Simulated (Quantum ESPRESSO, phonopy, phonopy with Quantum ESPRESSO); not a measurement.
# Grüneisen parameters and expansion of KI (Fm-3m), part 8 of 8

Aim: how the vibrations of KI shift with volume, and the expansion that follows.

Experimental results on record:
- volume expansion coefficient 113.7 1e-6/K near room temperature (given in “Descriptors for thermal expansion in solids”, 2017, arXiv:1701.03966)

Quantum ESPRESSO 7.5; DFT LDA, scalar-relativistic, plane waves, GBRV ultrasoft pseudopotentials.

So far. Step 24 (Phonons, V/V0 0.97): No mode is imaginary beyond numerical noise along the path. The highest zone-centre mode (no LO–TO term) moved by +6.8 % for a volume change of -3.0 %. Step 24 (Phonons, V/V0 0.97): The time given is that of the 2 pw.x runs on displaced cells behind this step, not all of which are shown.

**25. Ground state at this cell, V/V0 1.05**

A tight ground state at this cell gives the energy and pressure of this member.

This step: DFT LDA, scalar-relativistic, plane waves, GBRV ultrasoft pseudopotentials (Quantum ESPRESSO 7.5).

System of this step: KI. It takes space group Fm-3m (No. 225, cubic). The conventional cell has a = 6.895 Å, b = 6.895 Å, c = 6.895 Å, α = 90.00°, β = 90.00°, γ = 90.00°. Nearest to K lie 6 I at 3.45 Å. Nearest to I lie 6 K at 3.45 Å. Farther neighbours and most contacts between anions are not listed.

The input, scf.in:

```
&control
   calculation = 'scf'
   prefix = 'x'
   outdir = './tmp'
   pseudo_dir = './pseudo'
   tprnfor = .true.
   tstress = .true.
/
&system
   ibrav = 0
   nat = 2
   ntyp = 2
   ecutwfc = 40.0
   ecutrho = 240.0
   occupations = 'fixed'
   nbnd = 10
/
&electrons
   conv_thr = 1.0d-12
   mixing_beta = 0.7
   electron_maxstep = 100
/
ATOMIC_SPECIES
 K      39.0983  K.upf
 I     126.9045  I.upf
CELL_PARAMETERS angstrom
     0.000000000    3.447483076    3.447483076
     3.447483076    0.000000000    3.447483076
     3.447483076    3.447483076    0.000000000
ATOMIC_POSITIONS crystal
 K      0.000000000   0.000000000   0.000000000
 I      0.500000000   0.500000000   0.500000000
K_POINTS automatic
 8 8 8 0 0 0
```

Started as:

```
OMP_NUM_THREADS=1 mpirun -n 8 pw.x -nk 8 -in scf.in > scf.out
```

Log:

```text
[banner, memory and clock lines left out]
Program PWSCF v.7.5

     Message from routine setup:
     using ibrav=0 with symmetry is DISCOURAGED, use correct ibrav instead

     G-vector sticks info

     bravais-lattice index     =            0
     lattice parameter (alat)  =       9.2133  a.u.
     unit-cell volume          =     553.0101 (a.u.)^3
     number of atoms/cell      =            2
     number of atomic types    =            2
     number of electrons       =        16.00
[...]
atom    2 type  2   force =    -0.00000000   -0.00000000    0.00000000

     Total force =     0.000000     Total SCF correction =     0.000000

     Computing stress (Cartesian axis) and pressure

          total   stress  (Ry/bohr**3)                   (kbar)     P=      -10.14
  -0.00006895   0.00000000  -0.00000000          -10.14        0.00       -0.00
   0.00000000  -0.00006895  -0.00000000            0.00      -10.14       -0.00
  -0.00000000  -0.00000000  -0.00006895           -0.00       -0.00      -10.14

     XML data file, charge density, pseudopotentials, collected wavefunctions
[key lines of the parts left out:]
!    total energy              =    -121.87415080 Ry
convergence has been achieved in  18 iterations
```

The job ended after 13 s (8 MPI ranks of Arm Neoverse N1, shared host; 1.7 min of CPU time).

The run ends at a pressure of -1.01 GPa.

**26. Born charges and dielectric tensor**

In a polar crystal the Born charges and ε∞ give the long-range dipole term that a finite supercell misses.

The input, ph.in:

```
phonons
&inputph
   prefix = 'x'
   outdir = './tmp'
   fildyn = 'x.dyn'
   tr2_ph = 1.0d-18
   epsil = .true.
/
0.000000000 0.000000000 0.000000000
```

scf.in is that of step 25.

Started as:

```
OMP_NUM_THREADS=1 mpirun -n 8 ph.x -nk 8 -in ph.in > ph.out
```

Log:

```text
[banner, memory and clock lines left out]
Program PHONON v.7.5

     ./tmp/x.save/

     IMPORTANT: XC functional enforced from input :
     Exchange-correlation= PZ
                           (   1   1   0   0   0   0   0)
     Any further DFT definition will be discarded
     Please, verify this is what you really want

     G-vector sticks info

     Check: negative core charge=   -0.000002
     Reading collected, re-writing distributed wavefunctions in ./tmp/

     Number and degeneracy of irreps per q-point
       N         xq(1)         xq(2)         xq(3)   N irreps
[...]
freq (    1) =      -0.248994 [THz] =      -8.305545 [cm-1]
     freq (    2) =      -0.248994 [THz] =      -8.305545 [cm-1]
     freq (    3) =      -0.248994 [THz] =      -8.305545 [cm-1]
     freq (    4) =       3.172014 [THz] =     105.807001 [cm-1]
     freq (    5) =       3.172014 [THz] =     105.807001 [cm-1]
     freq (    6) =       3.172014 [THz] =     105.807001 [cm-1]
 **************************************************************************

     Mode symmetry, O_h (m-3m)  point group:

     freq (   1-   3) =         -8.3  [cm-1]   --> T_1u G_15  G_4- I
     freq (   4-   6) =        105.8  [cm-1]   --> T_1u G_15  G_4- I
```

Run time: 2.5 min. Hardware: 8 MPI ranks; 20 min of CPU time.

ε∞:

```
3.07 0.00 0.00
0.00 3.07 0.00
0.00 0.00 3.07
```

The Born charges sum to zero within 0.015 e; the rest is removed before use. Acoustic frequencies in this log differ from zero by the error of the sum rule, which ph.x does not impose.

**27. A displaced supercell**

One atom (for the harmonic constants) or a pair of atoms (for the cubic ones) is moved by a few hundredths of an ångström; the forces on all atoms give a column of force constants. The threshold is tight because the forces are small.

System of this step: KI. It takes space group Imm2 (No. 44, orthorhombic). The conventional cell has a = 9.751 Å, b = 13.790 Å, c = 9.751 Å, α = 90.00°, β = 90.00°, γ = 90.00°. Nearest to K lie 6 I at 3.43 to 3.46 Å. Nearest to K lie 6 I at 3.45 Å. K has 6 I at 3.45 Å nearest. Nearest to I lie 6 K at 3.45 Å. Farther neighbours and most contacts between anions are not listed.

The input, disp-00001.in:

```
&control
   calculation = 'scf'
   prefix = 'x'
   outdir = './tmp'
   pseudo_dir = './pseudo'
   tprnfor = .true.
   disk_io = 'none'
/
&system
   ibrav = 0
   nat = 16
   ntyp = 2
   ecutwfc = 40.0
   ecutrho = 240.0
   occupations = 'fixed'
   nbnd = 66
/
&electrons
   conv_thr = 1.0d-11
   mixing_beta = 0.7
   electron_maxstep = 100
/
ATOMIC_SPECIES
 K      39.0983  K.upf
 I     126.9045  I.upf
CELL_PARAMETERS angstrom
     0.000000000    6.894966152    6.894966152
     6.894966152    0.000000000    6.894966152
     6.894966152    6.894966152    0.000000000
ATOMIC_POSITIONS crystal
 K      0.002051081   0.000000000   0.000000000
 K      0.500000000   0.000000000   0.000000000
 K      0.000000000   0.500000000   0.000000000
 K      0.500000000   0.500000000   0.000000000
 K      0.000000000   0.000000000   0.500000000
 K      0.500000000   0.000000000   0.500000000
 K      0.000000000   0.500000000   0.500000000
 K      0.500000000   0.500000000   0.500000000
 I      0.250000000   0.250000000   0.250000000
 I      0.750000000   0.250000000   0.250000000
 I      0.250000000   0.750000000   0.250000000
 I      0.750000000   0.750000000   0.250000000
 I      0.250000000   0.250000000   0.750000000
 I      0.750000000   0.250000000   0.750000000
 I      0.250000000   0.750000000   0.750000000
 I      0.750000000   0.750000000   0.750000000
K_POINTS automatic
 2 2 2 0 0 0
```

Started as:

```
OMP_NUM_THREADS=1 mpirun -n 4 pw.x -nk 4 -in disp-00001.in > disp-00001.out
```

Log:

```text
[banner, memory and clock lines left out]
Program PWSCF v.7.5

     Message from routine setup:
     using ibrav=0 with symmetry is DISCOURAGED, use correct ibrav instead

     G-vector sticks info

     bravais-lattice index     =            0
     lattice parameter (alat)  =      18.4266  a.u.
     unit-cell volume          =    4424.0804 (a.u.)^3
     number of atoms/cell      =           16
     number of atomic types    =            2
     number of electrons       =       128.00
[...]
atom    1 type  1   force =     0.00000000   -0.00086371   -0.00086371
     atom    2 type  1   force =    -0.00000000    0.00014197    0.00014197
     atom    3 type  1   force =     0.00011289   -0.00000782    0.00002947
[...]
atom   15 type  2   force =     0.00000162    0.00001790    0.00001790
     atom   16 type  2   force =     0.00000020   -0.00000735   -0.00000735

     Total force =     0.001417     Total SCF correction =     0.000001
     Message from routine punch:
     Nothing written, as per user request (disk_io='none')
[key lines of the parts left out:]
!    total energy              =    -974.99212498 Ry
convergence has been achieved in  16 iterations
```

Wall time 7.9 min (4 MPI ranks); 32 min of CPU time.

**28. Phonons, V/V0 1.05**

This step: DFT LDA, scalar-relativistic, plane waves, GBRV ultrasoft pseudopotentials (phonopy with Quantum ESPRESSO 4.10.0 / 7.5).

Elapsed: 7.9 min, on 8 threads; 63 min of CPU time.

Phonopy, LO-TO term from ph.x's tensors. The phonon branches at the labelled points (cm⁻¹):

```
    point  branch 1  branch 2  branch 3  branch 4  branch 5  branch 6
        Γ         0         0         0       106       106       139
  halfway        23        23        62       110       110       119
        X        29        29        48       109       109       115
  halfway        32        37        47       108       110       115
        U        41        44        51       103       113       115
jump to K        41        44        51       103       113       115
  halfway        27        48        56        95       111       129
        Γ         0         0         0       106       106       139
  halfway        37        37        46       102       102       136
        L        54        54        67        95        95       133
  halfway        48        48        60        98       106       124
        W        40        40        57       102       114       114
  halfway        33        44        46       106       111       115
        X        29        29        48       109       109       115
```

The phonon branches as a text plot (rows in cm⁻¹):

```
    136 |**                      ***************
    130 |  **                   *               *****
    125 |    *                **                     **
    119 |     **           ***                         **
    113 |       *****************                       *********
    107 |*****************       **********           **     ****
    101 |                 *      ****      ****     ** ******
     96 |                  ***  *              ********
     90 |                     **
     84 |
     78 |
     72 |
     67 |       **                              *****
     61 |     **  *        *****               *     ***
     55 |                   *****            ** *****   *****
     49 |    *     *********    *              *     **       ***
     43 |                ***     **         ***        *** ***
     38 |  **          ***  **   **        **             *** *
     32 |             ***     **   **                        ****
     26 |     ********          *  **    ***
     20 | *  *                   **      **
     14 |  **                      ***  *
      9 | *                          *  *
      3 |*                            **
         Γ           X  U|K            Γ         L        W     X
```

No mode is imaginary beyond numerical noise along the path. The highest zone-centre mode (no LO–TO term) moved by -10.7 % for a volume change of +5.0 %.

The time given is that of the 2 pw.x runs on displaced cells behind this step, not all of which are shown.

**29. Mode Grüneisen parameters**

This step: DFT LDA, scalar-relativistic, plane waves, GBRV ultrasoft pseudopotentials (phonopy 4.10.0).

This step gave:

```yaml
share_of_modes_with_a_negative_grueneisen_parameter: 0.124
```

Mean Grüneisen, by row:

```
T (K)  heat-capacity-weighted mean  root mean square
   50                        1.169             1.615
  100                        1.359             1.713
  200                        1.411             1.738
  300                        1.421             1.743
  500                        1.426             1.746
  800                        1.427             1.746
```

Table of mean mode Grueneisen parameter by wavenumber:

| wavenumber (cm⁻¹) | mean mode Grueneisen parameter |
| --- | --- |
| 2.5 | - |
| 7.4 | -1.25 |
| 12.4 | -1.21 |
| 17.3 | 0.72 |
| 22.3 | -0.213 |
| 27.2 | -0.693 |
| 32.2 | -0.265 |
| 37.1 | 0.0881 |
| 42.1 | 0.302 |
| 47.0 | 0.988 |
| 52.0 | 1.3 |
| 56.9 | 1.58 |
| 61.9 | 1.63 |
| 66.8 | 1.6 |
| 71.8 | 1.51 |
| 76.7 | - |
| 81.7 | - |
| 86.6 | - |
| 91.6 | - |
| 96.5 | - |
| 101.4 | - |
| 106.4 | 2.22 |
| 111.3 | 2.2 |
| 116.3 | 2.2 |
| 121.2 | 2.2 |
| 126.2 | 2.18 |
| 131.1 | 1.86 |
| 136.1 | 1.52 |
| 141.0 | 1.39 |
| 146.0 | 1.36 |

Volume series, by row:

```csv
V/V0,V (Å³/atom),pressure (GPa),E - E0 (meV/atom),gap (eV),zero-point energy (meV/atom),lowest on the path (cm⁻¹),highest at Gamma without the LO-TO term (cm⁻¹)
0.97,37.85,0.259,3.655,3.989,16.73,0,126.9
0.985,38.44,-0.027,1.171,3.946,16.29,0,122.8
1,39.02,-0.293,0,3.904,15.87,0,118.9
1.015,39.61,-0.533,-0.491,3.864,15.46,0,115
1.03,40.19,-0.75,-0.162,3.825,15.06,0,111.2
1.05,40.97,-1.014,1.774,3.776,14.53,0,106.2
```

Table of optical frequency at Gamma without the LO-TO term, mode 4 by V/V0:

```csv
V/V0,"optical frequency at Gamma without the LO-TO term, mode 4 (cm⁻¹)"
0.9700,127
0.9850,123
1.0000,119
1.0150,115
1.0300,111
1.0500,106
```

Grüneisen at points, by row:

| point | branch | frequency (cm⁻¹) | mode Grüneisen parameter |
| --- | --- | --- | --- |
| Γ | 4 | 118.9 | 2.21 |
| Γ | 6 | 148.7 | 1.36 |
| X | 1 | 26.7 | -1.98 |
| X | 3 | 46.4 | -0.94 |
| X | 4 | 123 | 2.3 |
| X | 6 | 128.8 | 2.35 |
| U | 1 | 42.2 | -1.02 |
| U | 2 | 43.3 | 1.1 |
| U | 3 | 53.1 | 0.91 |
| U | 4 | 115.9 | 2.3 |
| U | 5 | 124.9 | 2.01 |
| U | 6 | 128.5 | 2.27 |
| K | 1 | 42.2 | -1.02 |
| K | 2 | 43.3 | 1.1 |
| K | 3 | 53.1 | 0.91 |
| K | 4 | 115.9 | 2.3 |
| K | 5 | 124.9 | 2.01 |
| K | 6 | 128.5 | 2.27 |
| L | 1 | 60.7 | 2.09 |
| L | 3 | 71.8 | 1.51 |
| L | 4 | 106.2 | 2.14 |
| L | 6 | 142 | 1.34 |
| W | 1 | 38.1 | -1.18 |
| W | 3 | 62.7 | 1.92 |
| W | 4 | 113.2 | 1.99 |
| W | 5 | 127.2 | 2.26 |

**30. Quasi-harmonic fit by phonopy**

Energy (each curve on its own zero) against volume; values in meV/atom:

```
volume (Å³/atom)  static  F at 0 K  F at 300 K  F at 600 K
           37.85    4.15      5.22        8.58        12.9
           38.44    1.66      2.29        4.32        6.89
           39.02    0.49       0.7        1.46        2.39
           39.61       0      -0.2       -0.74       -1.45
           40.19    0.33     -0.26        -2.1       -4.45
           40.97    2.27      1.14       -2.62       -7.35
```

Phonopy-qha, vinet fit of F(V) at each temperature; no electronic free energy. Qha vinet, by row:

```
T (K)  fitted volume (Å³/atom)  alpha_V (1e-6/K)  B_T (GPa)  C_P (J/mol-atom/K)  Grueneisen
   75                    39.98             72.98      15.42               20.16       1.358
  100                    40.06                86      15.14               22.27       1.434
  125                    40.15             94.53      14.83               23.42       1.478
  150                    40.25             101.2      14.48               24.14        1.51
  175                    40.35             107.4       14.1               24.65       1.539
  200                    40.47             113.5      13.68               25.05       1.568
```

Table of volume expansion coefficient, phonopy-qha, Vinet by temperature:

```
temperature (K)  volume expansion coefficient, phonopy-qha, Vinet (1e-6/K)
           75.0                                                       73.0
          100.0                                                         86
          125.0                                                       94.5
          150.0                                                        101
          175.0                                                        107
          200.0                                                        114
```

**31. Results**

```json
{
 "mean mode Grüneisen parameter at 300 K": "1.42"
}
```

In words: The table stops at 200 K because beyond it the fitted volume comes within 1 % of the largest computed cell, where the fit loses its support. The heat-capacity-weighted Grüneisen parameter goes from 1.17 at 50 K to 1.43 at 800 K; 12 % of the modes stiffen on expansion. Weighting γ by the density of states and each mode's heat capacity at 300 K, modes below 50 cm⁻¹ give about 4 % of the sum of γC that drives the expansion, those up to 100 cm⁻¹ 26 % and the rest 70 %. Among the labelled points γ is largest for branch 6 at X (129 cm⁻¹, 2.4) and most negative for branch 1 at X (26.7 cm⁻¹, -2.0).

[Logs are printed without paths, hosts, clocks, repeated set-up lines and the standing remarks that a program may print on its own settings, such as how far it seeks lower states.]

[Hosts, paths, dates, database ids (printed as entryN), source tags and the programs' standing remarks are cut or masked in the printed files.]

[A step with changed settings may run another functional than the one named; its input shows which.]

[Pressures of single members of a volume series are the stress at the run's cutoff; with an incomplete basis they can lie off −dE/dV of the same runs, and they are not shown converged.]
